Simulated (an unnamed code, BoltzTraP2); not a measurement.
## Cu3N: band edges, effective masses and transport

Wanted: the gap, valleys, effective masses and constant-relaxation-time transport of Cu3N.

Method: DFT PBE, scalar-relativistic, plane waves, PAW, in the unnamed code.

The database entry behind the starting cell differs from later determinations by our own check (0.1 to 0.3 % short, probably kX units), so it need not match the best structure at ambient conditions.

### Step 1. The starting structure

It takes space group Pm-3m (No. 221, cubic). The conventional cell has a = 3.807 Å, b = 3.807 Å, c = 3.807 Å, α = 90.00°, β = 90.00°, γ = 90.00°. Nearest to Cu lie 2 N at 1.90 Å. Nearest to N lie 6 Cu at 1.90 Å. Farther neighbours and most contacts between anions are not listed.

### Step 2. A first look on a coarse mesh

A coarse mesh with broad smearing shows cheaply whether there is a gap and how far the cell is from rest. The later settings follow from it.

input.yaml

```yaml
crystal:
  lattice:
    - [3.807, 0.0, 0.0]
    - [0.0, 3.807, 0.0]
    - [0.0, 0.0, 3.807]
  atoms:
    - { symbol: Cu, position: [0.5, 0.0, 0.0] }
    - { symbol: Cu, position: [0.0, 0.5, 0.0] }
    - { symbol: Cu, position: [0.0, 0.0, 0.5] }
    - { symbol: "N", position: [0.0, 0.0, 0.0] }
kpoints:
  mp_grid: { grid: [6, 6, 6] }
hamiltonian:
  xc: pbe
scf:
  occupations: { method: gaussian, width: 0.1 }
output:
  forces: true
  stress: true
  eigenvalues: true
```

The run is started by

```sh
> dft run input.yaml --threads 2 --pin off --max-ram 5120MiB --backend cpu --events-out ev --progress --plain --runs-dir out
```

Numbers of over 12 decimals in the logs are rounded to 6 here.

What it wrote:

```text
Engine: dft, aarch64-unknown-linux-gnu
Pseudopotentials: kind: paw
Pseudopotential: Cu, paw, valence charge 19, recommended cutoff 420 eV (normal), Cu.paw
Pseudopotential: N, paw, valence charge 5, recommended cutoff 420 eV (normal), N.paw
Functional definition: PBE
  parameter kappa = 0.804
  parameter beta = 0.066725
  exchange = pbe_x(kappa = kappa, mu = beta*pi^2/3)
  correlation = pbe_c(beta = beta)
Crystal: 4 atoms, lattice volume = 55.176 Å³
Basis set: ecut = 420 eV, 1045 PW (Γ), exchange–correlation on 54×54×54 points (8 copies of the dense FFT grid, shifted against one another)
Bands: 38, of which v1, the nominal top of the filled ones, is band 31 counted from 1 (30 counted from 0)
Symmetry: 48 space group operations
Space group: Pm-3m (ITA 221), of the structure as read, at distance tolerance 3.8e-5 Å
k-points: 20 of 216
Non-local potential: Cu, projectors of the file, l = 0: 3, l = 1: 2, l = 2: 3, l = 3: 1
Non-local potential: N, projectors of the file, l = 0: 2, l = 1: 2, l = 2: 1
PAW form: soft (Blöchl's): semilocal exchange-correlation on the pseudo side does not see the compensation charge
PAW one-centre angular grid: Cu, 590 points (default); XC on 64 Gauss nodes
PAW one-centre angular grid: N, 110 points (default); XC on 64 Gauss nodes
Initial density: superposition of atomic densities (neutral atoms: chi_scale 0, normalization atom), corrected by the library's trained network
Initial wavefunctions: pseudopotential atomic-orbital guess
Functional: x = pbe(κ = 0.804, μ = 0.219515), c = pbe(β = 0.066725)
SCF iter   1: F=—  HF=-20258.320378 eV  |F-HF|=—  |Δ(HF+E_count)|=         —  Δρ=3.91e-3  dr2=4.58e-3  ethr=1.77e-3  ⟨swp⟩=5.8  Hψ=2672  notcnv=0  defer=4
preconditioner: auto → Resta (q_TF=auto, 2.782 Å⁻¹)  ε∞=11.0  [insulator: Δε(μ)=0.183 eV  Ē_g=9.728 eV  σ=0.100 eV  W_gap=0.81  n_scr=18 (ndim 8)  ℏωp=30.8 eV  f_vac=0.120  D(μ)=0.14/eV (n_scr^D=0)  ε∞_Penn≈11.0]
SCF iter   2: F=—  HF=-20258.320559 eV  |F-HF|=—  |Δ(HF+E_count)|=   1.81e-4  Δρ=2.13e-3  dr2=9.47e-4  ethr=7.39e-6  ⟨swp⟩=2.0  Hψ=1333  notcnv=0  defer=4
SCF iter   3: F=—  HF=-20258.320265 eV  |F-HF|=—  |Δ(HF+E_count)|=   2.94e-4  Δρ=1.16e-3  dr2=4.36e-4  ethr=1.53e-6  ⟨swp⟩=2.0  Hψ=1263  notcnv=0
automatic band count: iteration 3 solves 37 bands in place of 38: the levels show a gap, and the empty bands left out lie too high to hold charge; the band table lists the bands solved (type scf.n_extra_bands for more)
SCF iter   4: F=—  HF=-20258.320278 eV  |F-HF|=—  |Δ(HF+E_count)|=   1.34e-5  Δρ=3.99e-4  dr2=4.53e-5  ethr=7.03e-7  ⟨swp⟩=2.1  Hψ=881  notcnv=0
SCF iter   5: F=—  HF=-20258.320265 eV  |F-HF|=—  |Δ(HF+E_count)|=   1.37e-5  Δρ=1.73e-4  dr2=9.10e-6  ethr=7.30e-8  ⟨swp⟩=2.0  Hψ=1059  notcnv=0
SCF iter   6: F=—  HF=-20258.320272 eV  |F-HF|=—  |Δ(HF+E_count)|=   7.38e-6  Δρ=3.55e-5  dr2=7.90e-7  ethr=1.47e-8  ⟨swp⟩=2.0  Hψ=1016  notcnv=0
SCF iter   7: F=—  HF=-20258.320273 eV  |F-HF|=—  |Δ(HF+E_count)|=   1.05e-6  Δρ=2.05e-5  dr2=2.70e-7  ethr=1.27e-9  ⟨swp⟩=2.0  Hψ=1017  notcnv=0
SCF iter   8: F=-20258.320273 eV  HF=-20258.320273 eV  |F-HF|=1.28e-8  |Δ(HF+E_count)|=   3.00e-7  Δρ=3.92e-6  dr2=1.83e-8  ethr=1.61e-10  ⟨swp⟩=6.2  Hψ=2848  notcnv=0
SCF 1 converged in 8 iterations: F = -20258.320273 eV  dr2 = 1.83e-8
  greatest PAW one-centre occupation: 1.000 electrons in one spin orbital (limit 2), on the Cu atom at site 2 (counted from 0), in its partial waves of l = 0
SCF converged after 8 iterations
Free energy (F): -20258.320273 eV
Harris-Foulkes:  -20258.320273 eV  (|F-HF|=1.28e-8)
Internal energy: -20258.319428 eV  (E = F + TS)
E sigma→0 (E₀):  -20258.319850 eV
Entropy (-TS):   -0.000846 eV (-0.211 meV/atom)
Fermi energy:    11.362420 eV
--- Per-component energies (eV) ---
  E_band       = -1384.792904
  E_kinetic    = 1028.178846
  E_local      = -15424.793511  (includes V_loc(G=0)·N_el)
  E_nonlocal   = 1225.903218
  E_hartree    = 6796.219013
  E_xc         = -325.367859
  E_vxc        = -418.570064  (∫ρ·V_xc dr)
  E_paw        = -5123.398458  (= ΣΔE_a)
  E_vpaw       = -1387.940812  (= ΣTr[D̂ρ^β])
  E_aug_tail   = 0.000981  (compensation charges beyond the density's cutoff)
  E_ewald      = -8435.061658
  E_smearing   = -0.000846  (= −TS)
  E_closure    = 0.000000  (closes the sum)
  Σ components = -20258.320273   (vs F -20258.320273, Δ=0.00e0)
--- Forces (eV/Å), atoms counted from 1 ---
  atom   1  Cu    -0.00000000    -0.00000000    -0.00000000
  atom   2  Cu     0.00000000     0.00000000    -0.00000000
  atom   3  Cu     0.00000000    -0.00000000    -0.00000000
  atom   4  N     -0.00000000     0.00000000     0.00000000
  max |Σ_I F_I| component: 8.70e-29 eV/Å
--- Stress (GPa, compression-positive) ---
        2.058902       0.000000       0.000000
       -0.000000       2.058902       0.000000
       -0.000000       0.000000       2.058902
  P = ⅓ Tr σ = 2.0589 GPa (20.589 kbar)
--- Band table (eV; the first three rows and the last of 20) ---
  k-point 0: bands = [... 27 lower, 9.4594, 9.4594, 9.4594, 9.5085, 12.2935, 16.5528, 16.5528, 17.8495, ... 2 higher]
  k-point 1: bands = [... 27 lower, 9.4394, 9.4595, 9.5366, 9.5366, 12.5800, 15.5201, 16.7215, 17.9802, ... 2 higher]
  k-point 2: bands = [... 27 lower, 9.2538, 9.4597, 9.7389, 9.7389, 12.8776, 14.7205, 17.2639, 18.2813, ... 2 higher]
  k-point 19: bands = [... 27 lower, 9.4211, 11.2801, 11.2801, 11.2801, 12.0426, 12.0426, 12.0426, 17.4192, ... 2 higher]
```

Wall time 1.3 s (2 threads of Arm Neoverse V2, shared host); peak memory 0.32 GiB.

Numbers from this step:

```
free energy                         : -20258.3203 eV
energy at zero smearing             : -20258.3199 eV
smearing term TS                    : 8.46e-4 eV
pressure                            : 2.059 GPa
energy per atom                     : -5064.5800 eV
volume per atom                     : 13.79 Å³
VBM k                               : -0.5, -0.5, -0.5
CBM k                               : 0, -0.5, -0.5
gap on the ground-state mesh        : 0.1653 eV
direct gap on the ground-state mesh : 0.7055 eV
```

The cell starts compressed (2.1 GPa), and the mesh shows a gap of 0.17 eV.

### Step 3. Relaxing the structure

Band edges move by tens of meV for each per cent of volume, so cell and ions are relaxed before anything is read from the bands.

input.yaml, the sections that differ from step 2:

```yaml
kpoints:
  mp_grid: { grid: [10, 10, 10] }
scf:
  occupations: { method: gaussian, width: 0.01 }
relax:
  adjacent_minimum: "off"
  f_tol: 0.005
  max_steps: 80
  cell: { stress_tol: 0.05 }
# crystal, hamiltonian, output: as in step 2
```

What it wrote:

```text
[...]
Crystal: 4 atoms, lattice volume = 55.176 Å³
Basis set: ecut = 420 eV, 1045 PW (Γ), exchange–correlation on 54×54×54 points (8 copies of the dense FFT grid, shifted against one another)
Bands: 38, of which v1, the nominal top of the filled ones, is band 31 counted from 1 (30 counted from 0)
Symmetry: 48 space group operations
[...]
k-points: 56 of 1000
[...]
SCF iter   1: F=—  HF=-20258.329436 eV  |F-HF|=—  |Δ(HF+E_count)|=         —  Δρ=3.52e-3  dr2=3.48e-3  ethr=1.77e-3  ⟨swp⟩=5.4  Hψ=7368  notcnv=0
[...]
SCF iter   8: F=-20258.329573 eV  HF=-20258.329573 eV  |F-HF|=1.13e-8  |Δ(HF+E_count)|=   2.08e-7  Δρ=2.92e-6  dr2=8.92e-9  ethr=1.61e-10  ⟨swp⟩=7.1  Hψ=8349  notcnv=0
SCF 1 converged in 8 iterations: F = -20258.329573 eV  dr2 = 8.92e-9
[...]
relax step   1: F+E_penalty+E_count = -20258.32957299 eV  Δ(F+E_penalty+E_count) = +0.000e0 eV  max|allowed force component| = 2.546e-29 eV/Å  Δτ_max = 0.0000 Å  P = +1.934 GPa  Ω = 55.176 Å³  (8 SCF iters, dr2 threshold 1.00e-7 eV, accepted)
Crystal: 4 atoms, lattice volume = 55.549 Å³
[...]
iter 1 solved again at ethr=3.60e-6 eV; its pass at ethr=3.10e-3 eV (dr2=2.23e-3 eV) is discarded
[...]
SCF iter   6: F=-20258.332513 eV  HF=-20258.332513 eV  |F-HF|=1.52e-8  |Δ(HF+E_count)|=   8.67e-7  Δρ=1.10e-5  dr2=2.30e-8  ethr=6.45e-10  ⟨swp⟩=3.0  Hψ=7770  notcnv=0
SCF 2 converged in 6 iterations: F = -20258.332513 eV  dr2 = 2.30e-8
[...]
relax step   2: F+E_penalty+E_count = -20258.33251297 eV  Δ(F+E_penalty+E_count) = -2.940e-3 eV  max|allowed force component| = 1.387e-29 eV/Å  Δτ_max = 0.0000 Å  P = +1.090 GPa  Ω = 55.549 Å³  energy of the carried Pulay correction = -5.748e-4 eV  (6 SCF iters, dr2 threshold 4.00e-7 eV, accepted)
Crystal: 4 atoms, lattice volume = 56.038 Å³
[...]
SCF iter   6: F=-20258.333461 eV  HF=-20258.333461 eV  |F-HF|=2.67e-8  |Δ(HF+E_count)|=   1.45e-6  Δρ=1.27e-5  dr2=3.36e-8  ethr=6.45e-10  ⟨swp⟩=3.0  Hψ=8193  notcnv=0
SCF 3 converged in 6 iterations: F = -20258.333461 eV  dr2 = 3.36e-8
relax step   3: F+E_penalty+E_count = -20258.33346095 eV  Δ(F+E_penalty+E_count) = -9.480e-4 eV  max|allowed force component| = 7.576e-29 eV/Å  Δτ_max = 0.0000 Å  P = +0.030 GPa  Ω = 56.038 Å³  energy of the carried Pulay correction = -1.323e-3 eV  (6 SCF iters, dr2 threshold 4.00e-7 eV, accepted)
[...]
relax step   4: F+E_penalty+E_count = -20258.33483242 eV  Δ(F+E_penalty+E_count) = -1.371e-3 eV  max|allowed force component| = 1.247e-28 eV/Å  Δτ_max = 0.0000 Å  P = +0.052 GPa  Ω = 56.038 Å³  stress off target by 5.25e-2 GPa  SCF on the basis re-selected at this cell (its energy is not comparable with the rows above)  (8 SCF iters)
[...]
relax step   5: F+E_penalty+E_count = -20258.33479922 eV  Δ(F+E_penalty+E_count) = +3.320e-5 eV  max|allowed force component| = 1.537e-28 eV/Å  Δτ_max = 0.0000 Å  P = +0.001 GPa  Ω = 56.063 Å³  energy of the carried Pulay correction = -3.730e-5 eV  (5 SCF iters, dr2 threshold 6.88e-9 eV, accepted)
[...]
SCF iter   5: F=-20258.334823 eV  HF=-20258.334823 eV  |F-HF|=2.55e-11  |Δ(HF+E_count)|=  4.37e-11  Δρ=3.22e-7  dr2=3.89e-11  ethr=1.00e-12  ⟨swp⟩=4.4  Hψ=7406  notcnv=0
SCF 6 converged in 5 iterations: F = -20258.334823 eV  dr2 = 3.89e-11
relax step   6: F+E_penalty+E_count = -20258.33482318 eV  Δ(F+E_penalty+E_count) = -2.397e-5 eV  max|allowed force component| = 3.330e-29 eV/Å  Δτ_max = 0.0000 Å  P = +0.002 GPa  Ω = 56.063 Å³  stress off target by 1.83e-3 GPa  SCF on the basis re-selected at this cell (its energy is not comparable with the rows above)  (5 SCF iters)
[...]
SCF converged after 5 iterations
Free energy (F): -20258.334823 eV
[...]
Internal energy: -20258.334823 eV  (E = F + TS)
E sigma→0 (E₀):  -20258.334823 eV
Fermi energy:    11.110752 eV
[...]
--- Stress (GPa, compression-positive) ---
        0.001828      -0.000000       0.000000
       -0.000000       0.001828       0.000000
        0.000000       0.000000       0.001828
  P = ⅓ Tr σ = 0.0018 GPa (0.018 kbar)
--- Band table (eV; the first three rows and the last of 56) ---
  k-point 0: bands = [... 27 lower, 9.2193, 9.2193, 9.2193, 9.2675, 11.9685, 16.2129, 16.2129, 17.5522, ... 3 higher]
  k-point 1: bands = [... 27 lower, 9.2194, 9.2430, 9.2465, 9.2465, 12.0851, 15.7111, 16.2724, 17.5998, ... 3 higher]
  k-point 2: bands = [... 27 lower, 9.1714, 9.2195, 9.3284, 9.3284, 12.3455, 14.9927, 16.4564, 17.7318, ... 3 higher]
  k-point 55: bands = [... 27 lower, 9.1822, 10.9992, 10.9992, 10.9992, 11.8235, 11.8235, 11.8235, 17.1472, ... 3 higher]
--- Relaxed structure (4 steps of the walk, 4 accepted, 2 SCFs on fresh bases) ---
  F+E_penalty+E_count = -20258.33482318 eV   max|allowed force component| = 3.330e-29 eV/Å   (the final SCF, on the basis selected at the relaxed cell)
  cell:  # Å, volume = 56.0627 Å³
    - [3.827290, 0, 0]
    - [0, 3.827290, 0.0]
    - [0, 0.0, 3.827290]
  atoms:
    - { symbol: Cu, position: [0.500000, 0, 0] }
    - { symbol: Cu, position: [0, 0.500000, 0] }
    - { symbol: Cu, position: [0, 0, 0.500000] }
    - { symbol: N, position: [0, 0, 0] }
```

Wall time 21 s (2 threads); peak memory 0.39 GiB.

The steps of the relaxation:

```
step  energy less that of the first step (eV)  largest force component (eV/Å)  pressure (GPa)  volume (Å³)
   1                                   0.0000                          0.0000            1.93        55.18
   2                                  -0.0029                          0.0000            1.09        55.55
   3                                  -0.0039                          0.0000            0.03        56.04
  4*                                  -0.0053                          0.0000            0.05        56.04
   5                                  -0.0052                          0.0000            0.00        56.06
  6*                                  -0.0053                          0.0000            0.00        56.06
```

Relaxation steps marked * repeat the geometry before them on a plane-wave basis chosen anew for their cell, so energy and pressure can jump there.

Forces are held to the 48 operations that the run works with; a distortion that breaks them can't arise in this run.

```csv
"conventional cell, symmetrised",before,after,change
a (Å),3.807,3.827,+0.5 %
b (Å),3.807,3.827,+0.5 %
c (Å),3.807,3.827,+0.5 %
volume (Å³/atom),13.79,14.02,+1.6 %
```

Final coordinates:

```
Cu N
1.0
     3.82729    0.00000    0.00000
     0.00000    3.82729    0.00000
     0.00000    0.00000    3.82729
Cu N
3 1
Direct
  0.50000 0.00000 0.00000
  0.00000 0.50000 0.00000
  0.00000 0.00000 0.50000
  0.00000 0.00000 0.00000
```

Numbers from this step:

```yaml
free_energy: -20258.3348 eV
pressure: 0.001828 GPa
energy_per_atom: -5064.5837 eV
volume_per_atom: 14.02 Å³
gap_on_the_ground_state_mesh: 0.2231 eV
direct_gap_on_the_ground_state_mesh: 0.7523 eV
```

The relaxation ends with a pressure of 0.00 GPa.

### Step 4. Tight relaxation

The runs that follow take small differences, which need a base closer to rest than an ordinary relaxation gives.

input.yaml, the sections that differ from step 3:

```yaml
crystal:
  lattice:
    - [3.8272904701, 0.0, 0.0]
    - [0.0, 3.8272904701, 0.0]
    - [0.0, 0.0, 3.8272904701]
  atoms:
    - { symbol: Cu, position: [0.5, 0.0, 0.0] }
    - { symbol: Cu, position: [0.0, 0.5, 0.0] }
    - { symbol: Cu, position: [0.0, 0.0, 0.5] }
    - { symbol: "N", position: [0.0, 0.0, 0.0] }
relax:
  adjacent_minimum: "off"
  f_tol: 0.001
  max_steps: 60
  cell: { stress_tol: 0.01 }
# kpoints, hamiltonian, scf, output: as in step 3
```

What it wrote:

```text
[...]
Crystal: 4 atoms, lattice volume = 56.063 Å³
Basis set: ecut = 420 eV, 1045 PW (Γ), exchange–correlation on 54×54×54 points (8 copies of the dense FFT grid, shifted against one another)
Bands: 38, of which v1, the nominal top of the filled ones, is band 31 counted from 1 (30 counted from 0)
Symmetry: 48 space group operations
[...]
k-points: 56 of 1000
[...]
--- Relaxed structure (1 steps of the walk, 1 accepted, 1 SCFs on fresh bases) ---
[...]
cell:  # Å, volume = 56.0627 Å³
    - [3.8272904701, 0.0, 0.0]
    - [0.0, 3.8272904701, 0.0]
    - [0.0, 0.0, 3.8272904701]
  atoms:
    - { symbol: Cu, position: [0.500000, 0.0, 0.0] }
    - { symbol: Cu, position: [0.0, 0.500000, 0.0] }
    - { symbol: Cu, position: [0.0, 0.0, 0.500000] }
    - { symbol: N, position: [0.0, 0.0, 0.0] }
[key lines of the parts left out:]
SCF converged after 9 iterations
Free energy (F): -20258.334823 eV
Fermi energy:    11.110754 eV
P = ⅓ Tr σ = 0.0018 GPa (0.018 kbar)
```

Elapsed: 8.4 s, on 2 threads; peak memory 0.39 GiB; 17 s of CPU time.

Little changed from the start: no atom moved by 0.005 Å and no cell edge by 0.1 %.

Numbers from this step:

```yaml
pressure: 0.001804 GPa
```

### Step 5. Bands over the whole zone

A mesh of 16×16×16 points at fixed density shows where the extrema lie and feeds the interpolation.

input.yaml, the sections that differ from step 4:

```yaml
kpoints:
  mp_grid: { grid: [10, 10, 10] }
  band_path:
    path:
      - [[0.0, 0.0, 0.0], [0.0, 0.5, 0.0], [0.5, 0.5, 0.0], [0.0, 0.0, 0.0], [0.5, 0.5, 0.5], [0.0, 0.5, 0.0]]
      - [[0.5, 0.5, 0.5], [0.5, 0.5, 0.0]]
    npoints: 8
scf:
  occupations: { method: gaussian, width: 0.01 }
  n_extra_bands: 10
output:
  eigenvalues: true
  boltztrap: { nscf_kmesh: [16, 16, 16] }
checkpoint:
  read: start.run
  write: ck
  compress: false
  write_wavefunctions: false
  write_every: 100000
# crystal, hamiltonian: as in step 4
# relax: removed
```

What it wrote:

```text
Warning: checkpoint.read: basis.xc_grid differs: saved 2, current 1 (points along each axis for each point of the dense box; where the key is left out runs that use forces, runs that use the stress, dielectric runs by a finite field, finite-displacement phonons, runs of phonons.displacement_patterns under a GGA or a meta-GGA, phonons by method: dfpt, dielectric runs by the response, runs on support functions, runs on [...]
[...]
Crystal: 4 atoms, lattice volume = 56.063 Å³
Basis set: ecut = 420 eV, 1045 PW (Γ)
Bands: 41, of which v1, the nominal top of the filled ones, is band 31 counted from 1 (30 counted from 0)
Symmetry: 48 space group operations
[...]
k-points: 56 of 1000
[...]
SCF iter   2: F=-20258.334915 eV  HF=-20258.334915 eV  |F-HF|=4.91e-10  |Δ(HF+E_count)|=   4.86e-8  Δρ=2.26e-6  dr2=7.30e-10  ethr=6.52e-12  ⟨swp⟩=4.6  Hψ=7527  notcnv=0
SCF 1 converged in 2 iterations: F = -20258.334915 eV  dr2 = 7.30e-10
[...]
NSCF: frozen V_eff on 50 k-points
[...]
SCF converged after 2 iterations
Free energy (F): -20258.334915 eV
[...]
Internal energy: -20258.334915 eV  (E = F + TS)
E sigma→0 (E₀):  -20258.334915 eV
Fermi energy:    11.110753 eV
[...]
--- Band table (eV; the first three rows and the last of 56) ---
  k-point 0: bands = [... 27 lower, 9.2193, 9.2193, 9.2193, 9.2675, 11.9684, 16.2130, 16.2130, 17.5522, ... 6 higher]
  k-point 1: bands = [... 27 lower, 9.2194, 9.2430, 9.2465, 9.2465, 12.0850, 15.7111, 16.2725, 17.5998, ... 6 higher]
  k-point 2: bands = [... 27 lower, 9.1714, 9.2195, 9.3284, 9.3284, 12.3454, 14.9927, 16.4565, 17.7318, ... 6 higher]
  k-point 55: bands = [... 27 lower, 9.1822, 10.9992, 10.9992, 10.9992, 11.8236, 11.8236, 11.8236, 17.1472, ... 6 higher]
```

Elapsed: 11 s, on 2 threads; peak memory 0.41 GiB.

Numbers from this step:

```
free energy : -20258.3349 eV
```

Electronic bands along the path, in eV, zero at the Fermi level of the run; v1 is the highest filled band, c1 the lowest empty one:

```csv
point,v4,v3,v2,v1,c1,c2,c3,c4
Γ,-1.89,-1.89,-1.89,-1.84,0.86,5.10,5.10,6.44
halfway,-1.99,-1.89,-1.72,-1.72,1.35,3.60,5.49,6.71
X,-2.23,-1.89,-1.49,-1.49,1.41,3.21,6.54,7.05
halfway,-2.21,-2.11,-1.26,-1.09,2.13,2.48,4.72,5.66
M,-2.19,-1.15,-1.15,-0.79,0.11,3.36,4.68,4.68
halfway,-2.11,-2.09,-1.37,-1.30,2.01,3.21,4.27,6.90
Γ,-1.89,-1.89,-1.89,-1.84,0.86,5.10,5.10,6.44
halfway,-2.31,-1.90,-0.99,-0.99,2.40,3.71,3.71,4.74
R,-1.93,-0.11,-0.11,-0.11,0.71,0.71,0.71,6.04
halfway,-2.01,-2.00,-1.31,-0.50,2.33,2.75,3.21,5.70
X,-2.23,-1.89,-1.49,-1.49,1.41,3.21,6.54,7.05
jump to R,-1.93,-0.11,-0.11,-0.11,0.71,0.71,0.71,6.04
halfway,-2.10,-1.00,-1.00,-0.39,0.36,2.94,2.94,5.25
M,-2.19,-1.15,-1.15,-0.79,0.11,3.36,4.68,4.68
```

The path shows an indirect gap of 0.22 eV (valence top at R, conduction bottom at M). The least direct gap is 0.75 eV.

(Continued in part 2 of 3.)

[Launcher and loader lines and one remark on files are left out of these logs.]

[Logs are printed without paths, hosts, clocks, repeated set-up lines and the standing remarks that a program may print on its own settings, such as how far it seeks lower states.]

[Hosts, paths, dates, database ids (printed as entryN), source tags and the programs' standing remarks are cut or masked in the printed files.]
